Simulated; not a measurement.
## Surface bands of Ag(100), 15 layers

Wanted: the surface levels of Ag(100), 15 layers, and its levels against the vacuum.

Method: plane-wave DFT, PBE, built-in PAW, in the first sound run; inputs show where later runs differ.

**Measured values to reproduce.**

“Anisotropic work function of elemental crystals” (2019, arxiv:1902.07811) quotes from earlier work for Ag (clean (100) face, a compiled value): work function (clean (100) face, a compiled value) 4.36 eV.

### Step 1. The structure

The cell holds 15 atoms: 15 Ag. Its edges and angles: a = 2.892 Å, b = 2.892 Å, c = 46.630 Å, α = 90.0°, β = 90.0°, γ = 90.0°. Vacuum lies along c.

### Step 2. Relaxing the slab

The structure is relaxed first, because levels and dipoles at a surface follow the positions of the outer atoms.

Input file input.yaml:

```yaml
crystal:
  lattice:
    - [2.8920667351, 0.0, 0.0]
    - [0.0, 2.8920667351, 0.0]
    - [0.0, 0.0, 46.63]
  atoms:
    - { symbol: Ag, position: [0.0, 0.0, 0.1930087926] }
    - { symbol: Ag, position: [0.5, 0.5, 0.2368646794] }
    - { symbol: Ag, position: [0.0, 0.0, 0.2807205662] }
    - { symbol: Ag, position: [0.5, 0.5, 0.3245764529] }
    - { symbol: Ag, position: [0.0, 0.0, 0.3684323397] }
    - { symbol: Ag, position: [0.5, 0.5, 0.4122882265] }
    - { symbol: Ag, position: [0.0, 0.0, 0.4561441132] }
    - { symbol: Ag, position: [0.5, 0.5, 0.5] }
    - { symbol: Ag, position: [0.0, 0.0, 0.5438558868] }
    - { symbol: Ag, position: [0.5, 0.5, 0.5877117735] }
    - { symbol: Ag, position: [0.0, 0.0, 0.6315676603] }
    - { symbol: Ag, position: [0.5, 0.5, 0.6754235471] }
    - { symbol: Ag, position: [0.0, 0.0, 0.7192794338] }
    - { symbol: Ag, position: [0.5, 0.5, 0.7631353206] }
    - { symbol: Ag, position: [0.0, 0.0, 0.8069912074] }
kpoints:
  mp_grid: { grid: [14, 14, 1] }
hamiltonian:
  xc: pbe
scf:
  occupations: { method: fermi_dirac, width: 0.1 }
  convergence: { dr2_threshold: 1.0e-08 }
efield:
  axis: 3
  dipole_correction: true
  ramp_position: 0.97
  ramp_width: 0.06
relax:
  f_tol: 0.01
  max_steps: 60
  constraints: [{ sites: [3, 4, 5, 6, 7, 8, 9, 10, 11] }]
output:
  write_potential: true
  write_density: true
  volumetric_format: npy
```

Started as:

```sh
> dft run input.yaml --threads 4 --pin off --max-ram 12288MiB --backend cpu --events-out ev --progress --plain --runs-dir out
```

Numbers of over 12 decimals in the logs are rounded to 6 here.

The program printed:

```text
Engine: dft, aarch64-unknown-linux-gnu
Pseudopotentials: kind: paw
Pseudopotential: Ag, paw, valence charge 19, recommended cutoff 420 eV (normal), Ag.paw
Functional definition: PBE
  parameter kappa = 0.804
  parameter beta = 0.066725
  exchange = pbe_x(kappa = kappa, mu = beta*pi^2/3)
  correlation = pbe_c(beta = beta)
Crystal: 15 atoms, lattice volume = 390.016 Å³
Basis set: ecut = 420 eV, 7567 PW (Γ), exchange–correlation on 40×40×640 points (8 copies of the dense FFT grid, shifted against one another)
Bands: 171, of which v1, the nominal top of the filled ones, is band 143 counted from 1 (142 counted from 0)
Symmetry: 8 space group operations
k-points: 36 of 196
Non-local potential: Ag, projectors of the file, l = 0: 3, l = 1: 2, l = 2: 2, l = 3: 1
PAW form: soft (Blöchl's): semilocal exchange-correlation on the pseudo side does not see the compensation charge
PAW one-centre angular grid: Ag, 590 points (default); XC on 64 Gauss nodes
Initial density: superposition of atomic densities (neutral atoms: chi_scale 0, normalization atom), corrected by the library's trained network
Initial wavefunctions: pseudopotential atomic-orbital guess
Functional: x = pbe(κ = 0.804, μ = 0.219515), c = pbe(β = 0.066725)
SCF iter   1: F=—  HF=-113857.390872 eV  |F-HF|=—  |Δ(HF+E_count)|=         —  Δρ=1.44e-3  dr2=8.17e-1  ethr=1.77e-3  p=0.000 e·Å  D=5.25e-14 V/Å  ΔV_dip=-0.00 eV  dr2_dipole=2.90e-8  V_vac-E_F(+/−)=4.07/4.07 eV  ⟨swp⟩=5.8  Hψ=21902  notcnv=0  defer=353
efield: sawtooth ramp at fractional position 0.9700 (set: `efield.ramp_position`, or a place that a band, a saddle search or an elastic batch's reference lends), width 0.0600; the density the first Hamiltonian is built on has a dipole p = 0.000 e·Å; the dipole correction subtracts the counter field D = 5.25e-14 V/Å, which shifts the + side's vacuum level by -0.00 eV against the − side's; the planar-averaged density in the ramp window peaks in size at 5.5e-6 e/Å³
preconditioner: auto → LDOS  [metal: Δε(μ)=0.039 eV  Ē_g=10.028 eV  σ=0.100 eV  W_gap=0.10  n_scr=122 (ndim 8)  ℏωp=24.2 eV  f_vac=0.328  D(μ)=4.12/eV (n_scr^D=20)  β→1.0]
SCF iter   2: F=—  HF=-113857.385445 eV  |F-HF|=—  |Δ(HF+E_count)|=   5.43e-3  Δρ=5.96e-4  dr2=1.69e-3  ethr=2.87e-4  p=-0.000 e·Å  D=-5.57e-7 V/Å  ΔV_dip=0.00 eV  dr2_dipole=7.10e-8  V_vac-E_F(+/−)=4.27/4.27 eV  ⟨swp⟩=1.5  Hψ=7290  notcnv=0  defer=468
SCF iter   3: F=—  HF=-113857.385890 eV  |F-HF|=—  |Δ(HF+E_count)|=   4.45e-4  Δρ=5.74e-4  dr2=1.36e-3  ethr=5.93e-7  p=-0.000 e·Å  D=-4.77e-7 V/Å  ΔV_dip=0.00 eV  dr2_dipole=6.50e-10  V_vac-E_F(+/−)=4.27/4.27 eV  ⟨swp⟩=2.9  Hψ=12600  notcnv=0  defer=468
SCF iter   4: F=—  HF=-113857.385610 eV  |F-HF|=—  |Δ(HF+E_count)|=   2.80e-4  Δρ=8.62e-5  dr2=9.02e-5  ethr=4.78e-7  p=-0.000 e·Å  D=-5.74e-8 V/Å  ΔV_dip=0.00 eV  dr2_dipole=6.55e-10  V_vac-E_F(+/−)=4.27/4.27 eV  ⟨swp⟩=2.0  Hψ=10173  notcnv=0  defer=468
SCF iter   5: F=—  HF=-113857.385639 eV  |F-HF|=—  |Δ(HF+E_count)|=   2.82e-5  Δρ=1.67e-5  dr2=2.72e-6  ethr=3.17e-8  p=-0.000 e·Å  D=-1.05e-7 V/Å  ΔV_dip=0.00 eV  dr2_dipole=1.20e-10  V_vac-E_F(+/−)=4.27/4.27 eV  ⟨swp⟩=2.0  Hψ=7988  notcnv=0  defer=468
SCF iter   6: F=—  HF=-113857.385353 eV  |F-HF|=—  |Δ(HF+E_count)|=   2.86e-4  Δρ=5.80e-6  dr2=2.98e-7  ethr=9.55e-10  p=-0.000 e·Å  D=-2.41e-8 V/Å  ΔV_dip=0.00 eV  dr2_dipole=2.84e-11  V_vac-E_F(+/−)=4.27/4.27 eV  ⟨swp⟩=2.1  Hψ=8915  notcnv=0  defer=466
SCF iter   7: F=—  HF=-113857.385353 eV  |F-HF|=—  |Δ(HF+E_count)|=   7.77e-9  Δρ=2.89e-6  dr2=5.63e-8  ethr=1.05e-10  p=-0.000 e·Å  D=-6.23e-9 V/Å  ΔV_dip=0.00 eV  dr2_dipole=2.06e-11  V_vac-E_F(+/−)=4.27/4.27 eV  ⟨swp⟩=2.0  Hψ=8159  notcnv=0  defer=466
SCF iter   8: F=-113857.385353 eV  HF=-113857.385353 eV  |F-HF|=4.29e-9  |Δ(HF+E_count)|=   1.04e-8  Δρ=5.07e-7  dr2=1.24e-9  ethr=3.51e-12  p=-0.000 e·Å  D=-4.69e-9 V/Å  ΔV_dip=0.00 eV  dr2_dipole=1.01e-12  V_vac-E_F(+/−)=4.27/4.27 eV  ⟨swp⟩=7.0  Hψ=38695  notcnv=0
SCF 1 converged in 8 iterations: F = -113857.385353 eV  dr2 = 1.24e-9
  greatest PAW one-centre occupation: 1.000 electrons in one spin orbital (limit 2), on the Ag atom at site 2 (counted from 0), in its partial waves of l = 0
relax step   1: F+E_penalty+E_count = -113857.38535292 eV  Δ(F+E_penalty+E_count) = +0.000e0 eV  max|allowed force component| = 1.261e-1 eV/Å  Δτ_max = 0.0000 Å  (8 SCF iters, accepted)
Initial density: handed on by an earlier stage of this run
Initial wavefunctions: those handed on with the density
iter 1 solved again at ethr=4.09e-5 eV; its pass at ethr=3.10e-3 eV (dr2=1.17e-1 eV) is discarded
SCF iter   1: F=—  HF=-113857.455881 eV  |F-HF|=—  |Δ(HF+E_count)|=         —  Δρ=5.26e-3  dr2=1.13e-1  ethr=4.09e-5  p=-0.000 e·Å  D=-4.69e-9 V/Å  ΔV_dip=0.00 eV  dr2_dipole=1.47e-10  V_vac-E_F(+/−)=4.28/4.28 eV  ⟨swp⟩=2.1  Hψ=23849  notcnv=0  defer=546
efield: sawtooth ramp at fractional position 0.9700 (set: `efield.ramp_position`, or a place that a band, a saddle search or an elastic batch's reference lends), width 0.0600; the density the first Hamiltonian is built on has a dipole p = -0.000 e·Å; the dipole correction subtracts the counter field D = -4.69e-9 V/Å, which shifts the + side's vacuum level by +0.00 eV against the − side's; the planar-averaged density in the ramp window peaks in size at 1.0e-6 e/Å³
preconditioner: auto → LDOS  [metal: Δε(μ)=0.015 eV  Ē_g=9.995 eV  σ=0.100 eV  W_gap=0.04  n_scr=122 (ndim 8)  ℏωp=24.2 eV  f_vac=0.320  D(μ)=4.15/eV (n_scr^D=20)  β→1.0]
SCF iter   2: F=—  HF=-113857.445731 eV  |F-HF|=—  |Δ(HF+E_count)|=   1.01e-2  Δρ=4.33e-3  dr2=1.71e-1  ethr=3.98e-5  p=-0.000 e·Å  D=-2.70e-8 V/Å  ΔV_dip=0.00 eV  dr2_dipole=1.68e-10  V_vac-E_F(+/−)=4.19/4.19 eV  ⟨swp⟩=2.1  Hψ=10333  notcnv=0  defer=546
SCF iter   3: F=—  HF=-113857.418567 eV  |F-HF|=—  |Δ(HF+E_count)|=   2.72e-2  Δρ=7.48e-4  dr2=6.82e-3  ethr=3.98e-5  p=0.000 e·Å  D=2.37e-7 V/Å  ΔV_dip=-0.00 eV  dr2_dipole=1.14e-13  V_vac-E_F(+/−)=4.27/4.27 eV  ⟨swp⟩=2.2  Hψ=9003  notcnv=0  defer=546
SCF iter   4: F=—  HF=-113857.419036 eV  |F-HF|=—  |Δ(HF+E_count)|=   4.69e-4  Δρ=9.60e-4  dr2=3.46e-3  ethr=2.39e-6  p=0.000 e·Å  D=1.09e-7 V/Å  ΔV_dip=-0.00 eV  dr2_dipole=1.23e-13  V_vac-E_F(+/−)=4.26/4.26 eV  ⟨swp⟩=2.2  Hψ=10438  notcnv=0  defer=546
SCF iter   5: F=—  HF=-113857.418138 eV  |F-HF|=—  |Δ(HF+E_count)|=   8.98e-4  Δρ=4.79e-5  dr2=2.13e-5  ethr=1.21e-6  p=0.000 e·Å  D=7.42e-8 V/Å  ΔV_dip=-0.00 eV  dr2_dipole=8.83e-14  V_vac-E_F(+/−)=4.27/4.27 eV  ⟨swp⟩=2.0  Hψ=10478  notcnv=0  defer=554
[...]
SCF 2 converged in 9 iterations: F = -113857.417931 eV  dr2 = 1.77e-9
  greatest PAW one-centre occupation: 1.000 electrons in one spin orbital (limit 2), on the Ag atom at site 9 (counted from 0), in its partial waves of l = 0
relax step   2: F+E_penalty+E_count = -113857.41793148 eV  Δ(F+E_penalty+E_count) = -3.258e-2 eV  max|allowed force component| = 5.618e-2 eV/Å  Δτ_max = 0.1949 Å  (9 SCF iters, accepted)
SCF iter   1: F=—  HF=-113857.419878 eV  |F-HF|=—  |Δ(HF+E_count)|=         —  Δρ=6.52e-4  dr2=2.19e-3  ethr=6.27e-6  p=0.000 e·Å  D=4.03e-11 V/Å  ΔV_dip=-0.00 eV  dr2_dipole=2.86e-12  V_vac-E_F(+/−)=4.27/4.27 eV  ⟨swp⟩=4.2  Hψ=12909  notcnv=0  defer=588
efield: sawtooth ramp at fractional position 0.9700 (set: `efield.ramp_position`, or a place that a band, a saddle search or an elastic batch's reference lends), width 0.0600; the density the first Hamiltonian is built on has a dipole p = 0.000 e·Å; the dipole correction subtracts the counter field D = 4.03e-11 V/Å, which shifts the + side's vacuum level by -0.00 eV against the − side's; the planar-averaged density in the ramp window peaks in size at 1.0e-6 e/Å³
preconditioner: auto → LDOS  [metal: Δε(μ)=0.027 eV  Ē_g=10.007 eV  σ=0.100 eV  W_gap=0.07  n_scr=122 (ndim 8)  ℏωp=24.2 eV  f_vac=0.321  D(μ)=4.13/eV (n_scr^D=20)  β→1.0]
SCF iter   2: F=—  HF=-113857.419740 eV  |F-HF|=—  |Δ(HF+E_count)|=   1.39e-4  Δρ=5.65e-4  dr2=2.30e-3  ethr=7.68e-7  p=0.000 e·Å  D=1.26e-7 V/Å  ΔV_dip=-0.00 eV  dr2_dipole=6.04e-11  V_vac-E_F(+/−)=4.29/4.29 eV  ⟨swp⟩=2.4  Hψ=11422  notcnv=0  defer=589
SCF iter   3: F=—  HF=-113857.419295 eV  |F-HF|=—  |Δ(HF+E_count)|=   4.45e-4  Δρ=1.17e-4  dr2=6.39e-5  ethr=7.68e-7  p=0.000 e·Å  D=1.42e-8 V/Å  ΔV_dip=-0.00 eV  dr2_dipole=2.32e-12  V_vac-E_F(+/−)=4.27/4.27 eV  ⟨swp⟩=2.0  Hψ=8812  notcnv=0  defer=589
SCF iter   4: F=—  HF=-113857.419374 eV  |F-HF|=—  |Δ(HF+E_count)|=   7.88e-5  Δρ=9.00e-5  dr2=3.03e-5  ethr=2.24e-8  p=0.000 e·Å  D=1.39e-8 V/Å  ΔV_dip=-0.00 eV  dr2_dipole=2.49e-12  V_vac-E_F(+/−)=4.28/4.28 eV  ⟨swp⟩=3.0  Hψ=12270  notcnv=0  defer=589
SCF iter   5: F=—  HF=-113857.419348 eV  |F-HF|=—  |Δ(HF+E_count)|=   2.53e-5  Δρ=2.02e-5  dr2=2.28e-6  ethr=1.06e-8  p=0.000 e·Å  D=5.05e-9 V/Å  ΔV_dip=-0.00 eV  dr2_dipole=1.41e-12  V_vac-E_F(+/−)=4.28/4.28 eV  ⟨swp⟩=2.0  Hψ=10180  notcnv=0  defer=589
SCF iter   6: F=—  HF=-113857.419057 eV  |F-HF|=—  |Δ(HF+E_count)|=   2.91e-4  Δρ=4.04e-6  dr2=9.23e-8  ethr=7.99e-10  p=0.000 e·Å  D=1.73e-9 V/Å  ΔV_dip=-0.00 eV  dr2_dipole=2.56e-13  V_vac-E_F(+/−)=4.27/4.27 eV  ⟨swp⟩=2.0  Hψ=8811  notcnv=0  defer=589
SCF iter   7: F=-113857.419057 eV  HF=-113857.419057 eV  |F-HF|=1.78e-9  |Δ(HF+E_count)|=   6.11e-9  Δρ=7.86e-7  dr2=8.41e-9  ethr=3.51e-12  p=-0.000 e·Å  D=-1.82e-9 V/Å  ΔV_dip=0.00 eV  dr2_dipole=7.92e-12  V_vac-E_F(+/−)=4.28/4.27 eV  ⟨swp⟩=7.1  Hψ=40501  notcnv=0
SCF 3 converged in 7 iterations: F = -113857.419057 eV  dr2 = 8.41e-9
  greatest PAW one-centre occupation: 1.000 electrons in one spin orbital (limit 2), on the Ag atom at site 5 (counted from 0), in its partial waves of l = 0
relax step   3: F+E_penalty+E_count = -113857.41905730 eV  Δ(F+E_penalty+E_count) = -1.126e-3 eV  max|allowed force component| = 4.049e-3 eV/Å  Δτ_max = 0.0240 Å  (7 SCF iters, accepted)
NSCF: frozen V_eff on 36 k-points
the band table was solved once a step of the walk had ended and its energy, with any forces and stress, was formed, with the checks that follow a solve (27149 applications of the Hamiltonian). They found nothing against the state; the energy, forces and stress were not computed again (output.eigenvalues in the input reference)
WARN: The output density's exchange-correlation potential varies sharply where the density is thin. Do not read a vacuum level from v_tot or v_xc, or from such a field of the output density. On a cell that repeats whose density bears no net charge and no dipole along the vacuum's axis use v_es (v_loc + v_h of the components); under efield.dipole_correction with no amplitude use v_es + v_field, which holds any externa [...]
SCF converged after 7 iterations
Free energy (F): -113857.419057 eV
Harris-Foulkes:  -113857.419057 eV  (|F-HF|=1.78e-9)
Internal energy: -113857.282895 eV  (E = F + TS)
E sigma→0 (E₀):  -113857.350976 eV
Entropy (-TS):   -0.136163 eV (-9.078 meV/atom)
Fermi energy:    9.928025 eV
Dipole field:    D = 0.000003 V/Å  (p = 0.000006 e·Å, saw-weighted, corrected)
Work function:   Φ+ = 4.2745 eV   Φ− = 4.2746 eV
Levels:          The Fermi level and band energies are counted from a zero that moves with the ramp; work functions are not
--- Per-component energies (eV) ---
  E_band       = -5610.141613
  E_kinetic    = 7909.883483
  E_local      = -811793.602556  (includes V_loc(G=0)·N_el)
  E_nonlocal   = 1200.400124
  E_hartree    = 403384.722390
  E_xc         = -2772.318814
  E_vxc        = -3522.419547  (∫ρ·V_xc dr)
  E_paw        = -58530.755781  (= ΣΔE_a)
  E_vpaw       = -6173.778481  (= ΣTr[D̂ρ^β])
  E_aug_tail   = 0.004908  (compensation charges beyond the density's cutoff)
  E_efield     = 0.000000  (sawtooth field / dipole correction)
  E_vefield    = 0.000000  (∫n·V_field dr)
  E_ewald      = 346744.383351
  E_smearing   = -0.136163  (= −TS)
  E_closure    = 0.000000  (closes the sum)
  Σ components = -113857.419057   (vs F -113857.419057, Δ=0.00e0)
--- Forces (eV/Å), atoms counted from 1 ---
  atom   1  Ag     0.00000000     0.00000000    -0.00404880
  atom   2  Ag     0.00000000     0.00000000     0.00230619
  atom   3  Ag    -0.00000000     0.00000000     0.00370743
  atom   4  Ag     0.00000000     0.00000000    -0.20679636
  atom   5  Ag     0.00000000     0.00000000    -0.00467913
  atom   6  Ag    -0.00000000     0.00000000     0.00155775
  atom   7  Ag    -0.00000000     0.00000000    -0.00652432
  atom   8  Ag    -0.00000000     0.00000000     0.00000011
  atom   9  Ag    -0.00000000     0.00000000     0.00652445
  atom  10  Ag     0.00000000     0.00000000    -0.00155772
  atom  11  Ag    -0.00000000     0.00000000     0.00467915
  atom  12  Ag    -0.00000000     0.00000000     0.20679632
  atom  13  Ag     0.00000000     0.00000000    -0.00370750
  atom  14  Ag    -0.00000000     0.00000000    -0.00230612
  atom  15  Ag     0.00000000     0.00000000     0.00404847
  max |Σ_I F_I| component: 7.83e-8 eV/Å
--- Band table (eV; the first three rows and the last of 36) ---
  k-point 0: bands = [... 139 lower, 6.9951, 7.0916, 7.0916, 7.1551, 7.1551, 7.3112, 8.0598, 8.8775, ... 24 higher]
  k-point 1: bands = [... 139 lower, 6.9777, 7.0404, 7.0558, 7.0992, 7.1395, 7.6148, 8.3252, 9.1202, ... 24 higher]
  k-point 2: bands = [... 139 lower, 7.0279, 7.0626, 7.0815, 7.0851, 7.5173, 8.1518, 8.8820, 9.6799, ... 24 higher]
  k-point 35: bands = [... 139 lower, 12.4433, 12.4433, 12.9460, 12.9460, 13.5491, 13.5491, 14.2466, 14.2466, ... 24 higher]
--- Relaxed structure (3 steps of the walk, 3 accepted, 0 SCFs on fresh bases) ---
  F+E_penalty+E_count = -113857.41905730 eV   max|allowed force component| = 4.049e-3 eV/Å
  atoms:
    - { symbol: Ag, position: [0, 0.0, 0.189326] }
    - { symbol: Ag, position: [0.5, 0.5, 0.233809] }
    - { symbol: Ag, position: [0, 0.0, 0.279156] }
    - { symbol: Ag, position: [0.5, 0.5, 0.3245764529] }
    - { symbol: Ag, position: [0.0, 0.0, 0.3684323397] }
    - { symbol: Ag, position: [0.5, 0.5, 0.412288] }
    - { symbol: Ag, position: [0.0, 0.0, 0.456144] }
    - { symbol: Ag, position: [0.5, 0.5, 0.500000] }
    - { symbol: Ag, position: [0.0, 0.0, 0.5438558868] }
    - { symbol: Ag, position: [0.5, 0.5, 0.587712] }
    - { symbol: Ag, position: [0.0, 0.0, 0.631568] }
    - { symbol: Ag, position: [0.5, 0.5, 0.675424] }
    - { symbol: Ag, position: [0, 0.0, 0.720844] }
    - { symbol: Ag, position: [0.5, 0.5, 0.766191] }
    - { symbol: Ag, position: [0, 0.0, 0.810674] }
```

Wall time 4.4 min (4 threads of Arm Neoverse V1, shared host); peak memory 2.5 GiB.

Relaxation path:

| step | energy less that of the first step (eV) | largest force component (eV/Å) |
| --- | --- | --- |
| 1 | 0.0000 | 0.1261 |
| 2 | -0.0326 | 0.0562 |
| 3 | -0.0337 | 0.0040 |

The run keeps the 8 symmetry operations that it works with, so distortions that break them were not tested.

The atoms that moved most (Å):

| atom | dx | dy | dz | length |
| --- | --- | --- | --- | --- |
| Ag15 | 0.000 | 0.000 | 0.172 | 0.172 |
| Ag1 | 0.000 | 0.000 | -0.172 | 0.172 |
| Ag2 | 0.000 | 0.000 | -0.142 | 0.142 |
| Ag14 | 0.000 | 0.000 | 0.142 | 0.142 |
| Ag13 | 0.000 | 0.000 | 0.073 | 0.073 |
| Ag3 | 0.000 | 0.000 | -0.073 | 0.073 |

This step gave:

| Quantity | Value |
| --- | --- |
| energy at zero smearing | -113857.3510 eV |
| work function, upper face | 4.274 eV |

The relaxation took 3 steps and lowered the energy by 0.034 eV; the largest force on the free atoms ends at 0.0040 eV/Å.

The work function of the upper face is 4.27 eV.

[end of part 1 of 3]

[Logs are printed without paths, hosts, clocks, repeated set-up lines and the standing remarks that a program may print on its own settings, such as how far it seeks lower states.]

[Hosts, paths, dates, database ids (printed as entryN), source tags and the programs' standing remarks are cut or masked in the printed files.]

[Maps of the electrostatic potential energy from the program leave out the sawtooth potential of an applied field or a dipole correction, so their vacuum need not be flat; planar profiles and work functions include it.]
